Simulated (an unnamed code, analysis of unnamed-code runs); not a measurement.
# V_C-Ir_B in MgB2C2 (Pnnm), charge −1

How does the lattice of MgB2C2 (Pnnm) respond to V_C-Ir_B at charge −1, and which states lie at the filling edge? The model is a cell of 60 host atoms with 1 site emptied and 1 Ir put on a site of the host.

Program: the unnamed code. Level of theory: plane-wave PAW DFT, PBEsol; relaxation and single points of a defect supercell at fixed charge in a uniform background. Results are calculated unless marked as measured.

### 1. The structure

The cell holds 59 atoms: 12 Mg, 23 B, 23 C and 1 Ir. Cell: a = 8.528 Å, b = 8.528 Å, c = 8.298 Å, α = 90.0°, β = 90.0°, γ = 65.6°. It derives from MgB2C2 (space group Pnnm). Nearest the centre at fractional (0.598, 0.648, 0.500): Ir28 at 0.79 Å, B48 at 2.08 Å, B29 at 2.08 Å, C59 at 2.09 Å, C39 at 2.09 Å, Mg43 at 2.25 Å, Mg24 at 2.25 Å, Mg22 at 2.77 Å. The cell carries charge −1.

As a file:

```xyz
59
Lattice="4.6171 7.1705 0.0000 -4.6171 7.1705 0.0000 0.0000 0.0000 8.2978" Properties=species:S:1:pos:R:3 pbc="T T T"
Mg   -2.3086    3.5853    1.3830
Mg    2.3086    3.5853    1.3830
Mg    0.0000    0.0000    0.0000
Mg    0.0000    7.1705    0.0000
B    -0.5350    5.2316    1.3830
B    -0.5350   12.4022    1.3830
B     0.5350    1.9389    1.3830
B     0.5350    9.1095    1.3830
B    -1.7736    8.8169    0.0000
B     2.8435    8.8169    0.0000
B    -2.8435    5.5242    0.0000
B     1.7736    5.5242    0.0000
C    -0.9958    1.5834    1.3830
C    -0.9958    8.7539    1.3830
C     0.9958    5.5872    1.3830
C     0.9958   12.7577    1.3830
C    -1.3127    5.1686    0.0000
C     3.3044    5.1686    0.0000
C    -3.3044    9.1724    0.0000
C     1.3127    9.1724    0.0000
Mg   -2.3086    3.5853    4.1489
Mg    2.3086    3.5853    4.1489
Mg    0.0000    0.0000    2.7659
Mg    0.0000    7.1705    2.7659
B    -0.5350    5.2316    4.1489
B    -0.5350   12.4022    4.1489
B     0.5350    1.9389    4.1489
Ir    0.5350    9.1095    4.1489
B    -1.7736    8.8169    2.7659
B     2.8435    8.8169    2.7659
B    -2.8435    5.5242    2.7659
B     1.7736    5.5242    2.7659
C    -0.9958    1.5834    4.1489
C     0.9958    5.5872    4.1489
C     0.9958   12.7577    4.1489
C    -1.3127    5.1686    2.7659
C     3.3044    5.1686    2.7659
C    -3.3044    9.1724    2.7659
C     1.3127    9.1724    2.7659
Mg   -2.3086    3.5853    6.9148
Mg    2.3086    3.5853    6.9148
Mg    0.0000    0.0000    5.5318
Mg    0.0000    7.1705    5.5318
B    -0.5350    5.2316    6.9148
B    -0.5350   12.4022    6.9148
B     0.5350    1.9389    6.9148
B     0.5350    9.1095    6.9148
B    -1.7736    8.8169    5.5318
B     2.8435    8.8169    5.5318
B    -2.8435    5.5242    5.5318
B     1.7736    5.5242    5.5318
C    -0.9958    1.5834    6.9148
C    -0.9958    8.7539    6.9148
C     0.9958    5.5872    6.9148
C     0.9958   12.7577    6.9148
C    -1.3127    5.1686    5.5318
C     3.3044    5.1686    5.5318
C    -3.3044    9.1724    5.5318
C     1.3127    9.1724    5.5318
```

Screening for the image-charge correction: ε∞ = (10.49, 6.47, 9.36), ε0 = (15.97, 10.30, 13.23), from a response run on this crystal (DFPT, PBEsol) at that run's own cell.

The cell's shortest repeat is 8.3 Å.

The run is spin-polarised, with the moment locked to 1 μB.

### 2. Geometry, PBEsol

Each atom starts 0.05 Å or so off its site in a random direction: a symmetric start keeps its symmetry, and would miss off-centre moves and Jahn–Teller distortions. Forces are taken at the zone centre alone. The cell holds 1 electron more than the neutral one, with a uniform background that keeps it neutral on the whole. The electron count is odd, so at least one spin is unpaired; this run locks the moment at 1 μB.

qm1_M1.relax_smeared/input.yaml

```yaml
crystal:
  lattice:
    - [4.61713647, 7.17054466, 0.0]
    - [-4.61713647, 7.17054466, 0.0]
    - [0.0, 0.0, 2.76592291]
  atoms:
    - { symbol: Mg, position: [0.0, 0.5, 0.5] }
    - { symbol: Mg, position: [0.5, 0.0, 0.5] }
    - { symbol: Mg, position: [0.0, 0.0, 0.0] }
    - { symbol: Mg, position: [0.5, 0.5, 0.0] }
    - { symbol: B, position: [0.30686821, 0.42273103, 0.5] }
    - { symbol: B, position: [0.80686821, 0.92273103, 0.5] }
    - { symbol: B, position: [0.19313179, 0.07726897, 0.5] }
    - { symbol: B, position: [0.69313179, 0.57726897, 0.5] }
    - { symbol: B, position: [0.42273103, 0.80686821, 0.0] }
    - { symbol: B, position: [0.92273103, 0.30686821, 0.0] }
    - { symbol: B, position: [0.07726897, 0.69313179, 0.0] }
    - { symbol: B, position: [0.57726897, 0.19313179, 0.0] }
    - { symbol: C, position: [0.002565, 0.21825059, 0.5] }
    - { symbol: C, position: [0.502565, 0.71825059, 0.5] }
    - { symbol: C, position: [0.497435, 0.28174941, 0.5] }
    - { symbol: C, position: [0.997435, 0.78174941, 0.5] }
    - { symbol: C, position: [0.21825059, 0.502565, 0.0] }
    - { symbol: C, position: [0.71825059, 0.002565, 0.0] }
    - { symbol: C, position: [0.28174941, 0.997435, 0.0] }
    - { symbol: C, position: [0.78174941, 0.497435, 0.0] }
  supercell: [1, 1, 3]
  defects: [{ vacancy: 33 }, { substitution: { at: 27, symbol: Ir } }]
total_charge: -1
basis:
  ecutwfc: 420
  xc_grid: 2
hamiltonian:
  xc: pbesol
  pseudopotentials: { kind: paw, paw: { folder: soft_1 }, xc_functional: pbe }
kpoints:
  mp_grid: { grid: [1, 1, 1] }
magnetization:
  spin_polarized: true
  initial_magnetization: 1
  spin_locking: { lock_magnetization: hard }
scf:
  occupations: { method: fermi_dirac, width: 0.01 }
  max_iter: 100
output:
  forces: true
  charged_corrections:
    epsilon: [10.49, 6.47, 9.36]
    static_epsilon: [15.97, 10.3, 13.23]
    defect_position: [0.597848, 0.64776, 0.5]
relax:
  f_tol: 0.01
  max_steps: 80
  random_displacement: { amplitude: 0.05, seed: 5011 }
checkpoint:
  write: "../qm1_M1.relax_smeared.run"
  compress: false
  write_wavefunctions: true
  write_every: 100000
```

On the command line:

```
dft run input.yaml --threads 4 --pin off --max-ram 7536MiB --backend cpu --events-out ev --progress --plain --runs-dir out
```

Numbers of over 12 decimals in the logs are rounded to 6 here.

Output:

```text
[... repeated set-up lines and file paths are left out, and long positions are rounded to six places ...]
Engine: dft, aarch64-unknown-linux-gnu
Pseudopotentials: kind: paw
Pseudopotential: Mg, paw, valence charge 10, recommended cutoff 420 eV (normal), soft_1/Mg.paw
Pseudopotential: B, paw, valence charge 3, recommended cutoff 420 eV (normal), soft_1/B.paw
Pseudopotential: C, paw, valence charge 4, recommended cutoff 420 eV (normal), soft_1/C.paw
Pseudopotential: Ir, paw, valence charge 17, recommended cutoff 420 eV (normal), soft_1/Ir.paw
Functional definition: PBEsol
  exchange = pbesol_x
  correlation = pbesol_c
Crystal: 59 atoms, lattice volume = 549.435 Å³
Basis set: ecut = 420 eV, 10723 PW (Γ), exchange–correlation on 120×120×120 points (8 copies of the dense FFT grid, shifted against one another)
Bands: 209, of which v1, the nominal top of the filled ones, is band 150 counted from 1 (149 counted from 0)
Symmetry: 1 space group operations
k-points: 1
Non-local potential: Mg, projectors of the file, l = 0: 3, l = 1: 2, l = 2: 1
Non-local potential: B, projectors of the file, l = 0: 2, l = 1: 2, l = 2: 1
Non-local potential: C, projectors of the file, l = 0: 2, l = 1: 2, l = 2: 1
Non-local potential: Ir, projectors of the file, l = 0: 3, l = 1: 2, l = 2: 2, l = 3: 1
PAW form: soft (Blöchl's): semilocal exchange-correlation on the pseudo side does not see the compensation charge
PAW frozen core: Mg, regenerated for the run's functional, and the local potential with it (the file was generated under x = pbe(κ = 0.804, μ = 0.219515), c = pbe(β = 0.066725))
PAW frozen core: B, regenerated for the run's functional, and the local potential with it (the file was generated under x = pbe(κ = 0.804, μ = 0.219515), c = pbe(β = 0.066725))
PAW frozen core: C, regenerated for the run's functional, and the local potential with it (the file was generated under x = pbe(κ = 0.804, μ = 0.219515), c = pbe(β = 0.066725))
PAW frozen core: Ir, regenerated for the run's functional, and the local potential with it (the file was generated under x = pbe(κ = 0.804, μ = 0.219515), c = pbe(β = 0.066725))
PAW one-centre angular grid: Mg, 110 points (default); XC on 64 Gauss nodes
PAW one-centre angular grid: B, 110 points (default); XC on 64 Gauss nodes
PAW one-centre angular grid: C, 110 points (default); XC on 64 Gauss nodes
PAW one-centre angular grid: Ir, 590 points (default); XC on 64 Gauss nodes
Initial density: superposition of atomic densities (chi_scale 0.1, normalization cell, long waves kept (reshape's long-wave potential 0.08 eV rms))
Starting moments: Σ|m| = 1 μB on 59 of 59 sites
Initial wavefunctions: pseudopotential atomic-orbital guess
Functional: x = pbesol(κ = 0.804, μ = 0.123457), c = pbesol(β = 0.046)
SCF iter   1: F=—  HF=-43587.976118 eV  |F-HF|=—  |Δ(HF+E_count)|=         —  Δρ=4.16e-2 (↑4.08e-2 ↓4.16e-2)  dr2=3.56e1  dr2_m=1.80e-2  M=1.000 μB ∫|m|=1.002 μB  β_m=0.30  ethr=3.10e-3  ⟨swp⟩=6.0  Hψ=1734  notcnv=0  defer=34
preconditioner: auto → Kerker (q_TF=auto, 2.465 Å⁻¹)  [metal: Δε(μ)=0.016 eV  Ē_g=11.836 eV  σ=0.010 eV  W_gap=0.39  n_scr=148 (ndim 8)  ℏωp=22.1 eV  f_vac=0.000  D(μ)=43.50/eV (n_scr^D=508)]
spin=Collinear: Kerker preconditioning applied to the charge; magnetization (m = ρ↑ − ρ↓) channel mixes plain (no charge-response kernel on spin).
SCF iter   2: F=—  HF=-43742.700124 eV  |F-HF|=—  |Δ(HF+E_count)|=    1.55e2  Δρ=3.32e-2 (↑3.26e-2 ↓3.32e-2)  dr2=2.63e1  dr2_m=1.40e-2  M=1.000 μB ∫|m|=1.010 μB  β_m=0.56  ethr=3.10e-3  ⟨swp⟩=2.0  Hψ=491  notcnv=0  defer=106
SCF iter   3: F=—  HF=-43914.094158 eV  |F-HF|=—  |Δ(HF+E_count)|=    1.71e2  Δρ=7.42e-3 (↑7.42e-3 ↓7.35e-3)  dr2=2.17e0  dr2_m=5.43e-3  M=1.000 μB ∫|m|=1.172 μB  β_m=0.71  ethr=3.10e-3  ⟨swp⟩=3.0  Hψ=638  notcnv=0  defer=106
SCF iter   4: F=—  HF=-43913.771396 eV  |F-HF|=—  |Δ(HF+E_count)|=   3.23e-1  Δρ=2.81e-3 (↑2.81e-3 ↓2.75e-3)  dr2=3.25e-1  dr2_m=1.17e-3  M=1.000 μB ∫|m|=1.168 μB  β_m=0.78  ethr=7.25e-4  ⟨swp⟩=5.0  Hψ=697  notcnv=0  defer=104
SCF iter   5: F=—  HF=-43913.819136 eV  |F-HF|=—  |Δ(HF+E_count)|=   4.77e-2  Δρ=1.18e-3 (↑1.18e-3 ↓1.09e-3)  dr2=4.62e-2  dr2_m=2.02e-4  M=1.000 μB ∫|m|=1.162 μB  β_m=0.78  ethr=1.09e-4  ⟨swp⟩=2.5  Hψ=704  notcnv=0  defer=104
SCF iter   6: F=—  HF=-43913.828408 eV  |F-HF|=—  |Δ(HF+E_count)|=         —  Δρ=3.96e-4 (↑3.96e-4 ↓3.78e-4)  dr2=4.33e-3  dr2_m=4.63e-5  M=1.000 μB ∫|m|=1.171 μB  β_m=0.78  ethr=1.55e-5  ⟨swp⟩=2.5  Hψ=706  notcnv=0  defer=104
Mixer restart at iter 6: flushing history
SCF iter   7: F=—  HF=-43913.829479 eV  |F-HF|=—  |Δ(HF+E_count)|=   1.07e-3  Δρ=2.10e-4 (↑2.10e-4 ↓1.82e-4)  dr2=1.23e-3  dr2_m=1.83e-5  M=1.000 μB ∫|m|=1.173 μB  β_m=0.89  ethr=1.45e-6  ⟨swp⟩=2.0  Hψ=611  notcnv=0  defer=104
SCF iter   8: F=—  HF=-43913.829919 eV  |F-HF|=—  |Δ(HF+E_count)|=   4.40e-4  Δρ=1.10e-4 (↑1.01e-4 ↓1.10e-4)  dr2=5.36e-4  dr2_m=5.44e-6  M=1.000 μB ∫|m|=1.176 μB  β_m=0.86  ethr=4.12e-7  ⟨swp⟩=2.0  Hψ=700  notcnv=0  defer=104
SCF iter   9: F=—  HF=-43913.829979 eV  |F-HF|=—  |Δ(HF+E_count)|=   6.00e-5  Δρ=2.94e-5 (↑2.94e-5 ↓2.15e-5)  dr2=1.03e-5  dr2_m=1.79e-6  M=1.000 μB ∫|m|=1.178 μB  β_m=0.93  ethr=1.79e-7  ⟨swp⟩=2.0  Hψ=691  notcnv=0  defer=104
SCF iter  10: F=—  HF=-43913.829985 eV  |F-HF|=—  |Δ(HF+E_count)|=   5.63e-6  Δρ=1.33e-5 (↑8.60e-6 ↓1.33e-5)  dr2=2.14e-6  dr2_m=4.36e-7  M=1.000 μB ∫|m|=1.179 μB  β_m=0.92  ethr=3.43e-9  ⟨swp⟩=2.0  Hψ=690  notcnv=0  defer=104
SCF iter  11: F=—  HF=-43913.829986 eV  |F-HF|=—  |Δ(HF+E_count)|=   9.28e-7  Δρ=8.31e-6 (↑8.31e-6 ↓6.23e-6)  dr2=2.30e-7  dr2_m=2.40e-7  M=1.000 μB ∫|m|=1.179 μB  β_m=0.96  ethr=7.15e-10  ⟨swp⟩=2.0  Hψ=689  notcnv=0  defer=104
SCF iter  12: F=—  HF=-43913.829987 eV  |F-HF|=—  |Δ(HF+E_count)|=   4.68e-7  Δρ=3.96e-6 (↑3.96e-6 ↓3.54e-6)  dr2=3.08e-8  dr2_m=6.55e-8  M=1.000 μB ∫|m|=1.179 μB  β_m=0.98  ethr=7.71e-11  ⟨swp⟩=3.0  Hψ=720  notcnv=0  defer=104
SCF iter  13: F=-43913.829987 eV  HF=-43913.829987 eV  |F-HF|=1.17e-8  |Δ(HF+E_count)|=   1.77e-7  Δρ=1.34e-6 (↑1.34e-6 ↓8.10e-7)  dr2=2.05e-8  dr2_m=3.99e-9  M=1.000 μB ∫|m|=1.180 μB  ethr=1.03e-11  ⟨swp⟩=1.0  Hψ=1293  notcnv=0
SCF 1 converged in 13 iterations: F = -43913.829987 eV  dr2 = 2.05e-8
  greatest PAW one-centre occupation: 1.008 electrons in one spin orbital (limit 2), on the Ir atom at site 27 (counted from 0), in its partial waves of l = 1
relax step   1: F+E_penalty+E_count = -43913.82998668 eV  Δ(F+E_penalty+E_count) = +0.000e0 eV  max|allowed force component| = 2.779e1 eV/Å  Δτ_max = 0.0000 Å  (13 SCF iters, dr2 threshold 2.50e-6 eV, accepted)
[...]
relax step   6: F+E_penalty+E_count = -43926.32919713 eV  Δ(F+E_penalty+E_count) = -1.326e-1 eV  max|allowed force component| = 1.512e0 eV/Å  Δτ_max = 0.1260 Å  (6 SCF iters, dr2 threshold 4.54e-5 eV, accepted)
relax step   7: F+E_penalty+E_count = -43926.30704108 eV  Δ(F+E_penalty+E_count) = +2.216e-2 eV  max|allowed force component| = 6.853e-1 eV/Å  Δτ_max = 0.1097 Å  (6 SCF iters, dr2 threshold 1.00e-4 eV, rejected (line search))
relax step   8: F+E_penalty+E_count = -43926.43603279 eV  Δ(F+E_penalty+E_count) = -1.068e-1 eV  max|allowed force component| = 3.198e-1 eV/Å  Δτ_max = 0.0549 Å  (9 SCF iters, accepted)
relax step   9: F+E_penalty+E_count = -43926.38253623 eV  Δ(F+E_penalty+E_count) = +5.350e-2 eV  max|allowed force component| = 1.066e0 eV/Å  Δτ_max = 0.0969 Å  (7 SCF iters, dr2 threshold 6.39e-6 eV, rejected (line search))
relax step  10: F+E_penalty+E_count = -43926.44584094 eV  Δ(F+E_penalty+E_count) = -9.808e-3 eV  max|allowed force component| = 4.313e-2 eV/Å  Δτ_max = 0.0238 Å  (9 SCF iters, accepted)
relax step  11: F+E_penalty+E_count = -43926.44632547 eV  Δ(F+E_penalty+E_count) = -4.845e-4 eV  max|allowed force component| = 2.132e-2 eV/Å  Δτ_max = 0.0038 Å  (6 SCF iters, dr2 threshold 1.16e-7 eV, accepted)
relax step  12: F+E_penalty+E_count = -43926.44576799 eV  Δ(F+E_penalty+E_count) = +5.575e-4 eV  max|allowed force component| = 6.809e-2 eV/Å  Δτ_max = 0.0185 Å  (7 SCF iters, rejected (line search))
relax step  13: F+E_penalty+E_count = -43926.44648241 eV  Δ(F+E_penalty+E_count) = -1.569e-4 eV  max|allowed force component| = 7.063e-3 eV/Å  Δτ_max = 0.0044 Å  (7 SCF iters, accepted)
SCF iter   1: F=—  HF=-43926.446288 eV  |F-HF|=—  |Δ(HF+E_count)|=         —  Δρ=9.76e-5 (↑6.39e-5 ↓9.76e-5)  dr2=6.67e-5  dr2_m=8.77e-6  M=1.000 μB ∫|m|=1.127 μB  β_m=0.65  ethr=2.36e-7  ⟨swp⟩=4.5  Hψ=891  notcnv=0  defer=106
SCF iter   2: F=—  HF=-43926.446493 eV  |F-HF|=—  |Δ(HF+E_count)|=   2.05e-4  Δρ=4.09e-5 (↑2.59e-5 ↓4.09e-5)  dr2=8.27e-6  dr2_m=1.94e-6  M=1.000 μB ∫|m|=1.127 μB  β_m=0.65  ethr=2.23e-8  ⟨swp⟩=2.0  Hψ=752  notcnv=0  defer=106
SCF iter   3: F=—  HF=-43926.446496 eV  |F-HF|=—  |Δ(HF+E_count)|=   2.89e-6  Δρ=8.24e-6 (↑5.32e-6 ↓8.24e-6)  dr2=3.06e-7  dr2_m=1.26e-7  M=1.000 μB ∫|m|=1.127 μB  β_m=0.77  ethr=2.77e-9  ⟨swp⟩=2.0  Hψ=704  notcnv=0  defer=106
SCF iter   4: F=—  HF=-43926.446496 eV  |F-HF|=—  |Δ(HF+E_count)|=   1.78e-7  Δρ=1.57e-6 (↑1.33e-6 ↓1.57e-6)  dr2=1.83e-8  dr2_m=6.16e-9  M=1.000 μB ∫|m|=1.127 μB  β_m=0.88  ethr=1.03e-10  ⟨swp⟩=2.0  Hψ=717  notcnv=0  defer=106
SCF iter   5: F=-43926.446496 eV  HF=-43926.446496 eV  |F-HF|=5.44e-9  |Δ(HF+E_count)|=   1.72e-8  Δρ=4.35e-7 (↑4.35e-7 ↓3.69e-7)  dr2=6.62e-9  dr2_m=1.26e-10  M=1.000 μB ∫|m|=1.127 μB  ethr=6.12e-12  ⟨swp⟩=1.5  Hψ=1086  notcnv=0
SCF 14 converged in 5 iterations: F = -43926.446496 eV  dr2 = 6.62e-9
relax step  14: F+E_penalty+E_count = -43926.44649599 eV  Δ(F+E_penalty+E_count) = -1.358e-5 eV  max|allowed force component| = 2.265e-3 eV/Å  Δτ_max = 0.0021 Å  (5 SCF iters, accepted)
NSCF: frozen V_eff on 1 k-points
the band table was solved once a step of the walk had ended and its energy, with any forces and stress, was formed, with the checks that follow a solve (1745 applications of the Hamiltonian). They found nothing against the state; [...]
SCF converged after 5 iterations
Magnetization: 1.0000 μB (150.0000 up, 149.0000 down)
Absolute magnetization: 1.1287 μB (∫|ρ↑−ρ↓|, with the PAW one-centre terms)
Spin contamination: 0.0019 ħ² per cell (⟨S²⟩ above its minimum at these occupations)
Per-site moments (μB) at R_I (Å): [(0.00076739, 0.939238), (0.000192404, 0.954435), (0.00148851, 0.944959), [... 56 left out ...]
Free energy (F): -43926.446496 eV
Harris-Foulkes:  -43926.446496 eV  (|F-HF|=5.44e-9)
Internal energy: -43926.446496 eV  (E = F + TS)
E sigma→0 (E₀):  -43926.446496 eV
Fermi energy:    9.344329 (↑ 9.414462, ↓ 8.992195) eV
--- Per-component energies (eV) ---
  E_band       = -3894.745274
  E_kinetic    = 4588.480529
  E_local      = -25747.683794  (includes V_loc(G=0)·N_el)
  E_nonlocal   = 3263.304136
  E_hartree    = 8966.909648
  E_xc         = -2400.439981
  E_vxc        = -2921.706631  (∫ρ·V_xc dr)
  E_paw        = -16534.958784  (= ΣΔE_a)
  E_vpaw       = -1010.954154  (= ΣTr[D̂ρ^β])
  E_aug_tail   = -0.000695  (compensation charges beyond the density's cutoff)
  E_ewald      = -16063.852912
  E_core_change = 1.795358  (= ΣΔE_core)
  E_smearing   = -0.000000  (= −TS)
  E_closure    = 0.000000  (closes the sum)
  E_deformation_potential = -16.955478  (in the stress; not in F)
  Σ components = -43926.446496   (vs F -43926.446496, Δ=0.00e0)
--- Forces (eV/Å), atoms counted from 1 ---
  atom   1  Mg    -0.00032654    -0.00009535     0.00003822
  atom   2  Mg     0.00005579    -0.00024148    -0.00002534
  [... 11 atoms left out ...]
  atom  14  C     -0.00112500     0.00057806     0.00226140
  [... 7 atoms left out ...]
  atom  22  Mg    -0.00029183     0.00033314    -0.00006154
  [... 1 atom left out ...]
  atom  24  Mg     0.00068707     0.00005882    -0.00041978
  [... 3 atoms left out ...]
  atom  28  Ir     0.00206742    -0.00139099     0.00194619
  atom  29  B      0.00074588     0.00007871    -0.00204750
  [... 9 atoms left out ...]
  atom  39  C     -0.00096807     0.00111657     0.00013404
  [... 3 atoms left out ...]
  atom  43  Mg    -0.00074410    -0.00046210     0.00019154
  [... 4 atoms left out ...]
  atom  48  B     -0.00045978     0.00196369     0.00164309
  [... 4 atoms left out ...]
  atom  53  C     -0.00083527     0.00011970    -0.00226473
  [... 5 atoms left out ...]
  atom  59  C      0.00102913    -0.00021885    -0.00218764
  max |Σ_I F_I| component: 4.58e-5 eV/Å
--- Charged-cell corrections in eV (Makov–Payne, q = -1.000 e, ε = [15.970, 10.300, 13.230]) ---
  F (periodic)     = -43926.446496  (uncorrected; the corrections below are reported, never added to it)
  E_corr1          = +0.193788  (monopole, q²α_M/2ε̄L, of the cell on which ε is isotropic)
  F Makov-Payne    = -43926.252708  (F + E_corr1; no measured alignment; for a localised charge, not one spread in a band: unchecked)
  no potential alignment in this run, which stands beside a crystal: run the host's input off dft write-host-input, and read the two finished runs by dft place-levels (neither reads a slab, a wire or a sheet, whose cell leaves a vacuum)
--- Band table (eV) ---
  k-point 0 ↑: bands = ["-82.1462", "-66.5331", "-66.5173", "-66.5080", [... 201 left out ...] "17.2499", "17.3485", "17.3955", "17.5070"]
  k-point 0 ↓: bands = ["-82.1006", "-66.5332", "-66.5172", "-66.5074", [... 201 left out ...] "17.2541", "17.3634", "17.4126", "17.5347"]
--- Relaxed structure (14 steps of the walk, 11 accepted, 0 SCFs on fresh bases) ---
  F+E_penalty+E_count = -43926.44649599 eV   max|allowed force component| = 2.265e-3 eV/Å
  atoms:
    - { symbol: Mg, position: [0.000263, 0.497628, 0.166883] }
    - { symbol: Mg, position: [0.506909, -0.004963, 0.166795] }
    [... 11 atoms left out ...]
    - { symbol: C, position: [0.504220, 0.713618, 0.160785] }
    [... 7 atoms left out ...]
    - { symbol: Mg, position: [0.502660, -2.894952725263078e-6, 0.500104] }
    [... 1 atom left out ...]
    - { symbol: Mg, position: [0.496907, 0.496815, 0.331530] }
    [... 3 atoms left out ...]
    - { symbol: Ir, position: [0.623126, 0.662482, 0.494165] }
    - { symbol: B, position: [0.435708, 0.806326, 0.326729] }
    [... 9 atoms left out ...]
    - { symbol: C, position: [0.783343, 0.489821, 0.323736] }
    [... 3 atoms left out ...]
    - { symbol: Mg, position: [0.501938, 0.496583, 0.667091] }
    [... 4 atoms left out ...]
    - { symbol: B, position: [0.441231, 0.802559, 0.674073] }
    [... 4 atoms left out ...]
    - { symbol: C, position: [0.505082, 0.713652, 0.840714] }
    [... 5 atoms left out ...]
    - { symbol: C, position: [0.780535, 0.494405, 0.677273] }
```

Elapsed: 93 s, on 4 threads of Arm Neoverse V1, shared host; peak memory 1 GiB.

The steps of the relaxation:

| step | energy less that of the first step (eV) | largest force component (eV/Å) |
| --- | --- | --- |
| 1 | 0.0000 | 27.7934 |
| 2 | -8.2049 | 11.1753 |
| 3 | -10.6674 | 5.7788 |
| 4 | -11.8194 | 2.7999 |
| 5 | -12.3666 | 0.7724 |
| 6 | -12.4992 | 1.5120 |
| 7 | -12.4771 | 0.6853 |
| 8 | -12.6060 | 0.3198 |
| 9 | -12.5525 | 1.0656 |
| 10 | -12.6159 | 0.0431 |
| 11 | -12.6163 | 0.0213 |
| 12 | -12.6158 | 0.0681 |
| 13 | -12.6165 | 0.0071 |
| 14 | -12.6165 | 0.0023 |

Relaxation steps 7, 9, 12 were tried and not accepted.

The atoms that moved most (Å, from the sites as typed, ahead of the random displacement, the mean shift of all atoms taken out):

| atom | dx | dy | dz | length |
| --- | --- | --- | --- | --- |
| Ir28 | -0.713 | 0.101 | -0.048 | 0.722 |
| Mg21 | -0.149 | -0.070 | 0.004 | 0.164 |
| B48 | 0.109 | 0.094 | 0.062 | 0.156 |
| B29 | 0.066 | 0.081 | -0.054 | 0.118 |
| C39 | 0.046 | -0.051 | -0.079 | 0.105 |
| C59 | 0.012 | -0.038 | 0.089 | 0.097 |
| B47 | 0.047 | -0.032 | 0.057 | 0.080 |
| C33 | 0.034 | 0.072 | 0.004 | 0.080 |

The largest force component ends at 0.0023 eV/Å, within the tolerance of 0.01 eV/Å. The energy fell by 12.62 eV, counted from the randomly displaced start.

Neighbours of the ideal centre at the end:

| atom | distance (Å) |
| --- | --- |
| Ir28 | 0.295 |
| B48 | 2.038 |
| B29 | 2.064 |
| C59 | 2.148 |
| C39 | 2.166 |
| Mg43 | 2.264 |
| Mg24 | 2.296 |
| Mg22 | 2.769 |

(Continued in part 2 of 2.)

[Logs are printed without paths, hosts, clocks, repeated set-up lines and the standing remarks that a program may print on its own settings, such as how far it seeks lower states.]

[Hosts, paths, dates, database ids (printed as entryN), source tags and the programs' standing remarks are cut or masked in the printed files.]

[A defect's name tells the site on which it was built; relaxed atoms can leave that site.]

[For some hosts the program warned that the k-mesh of the response run may be too coarse for force constants and the static dielectric constant; such warnings are not shown here.]
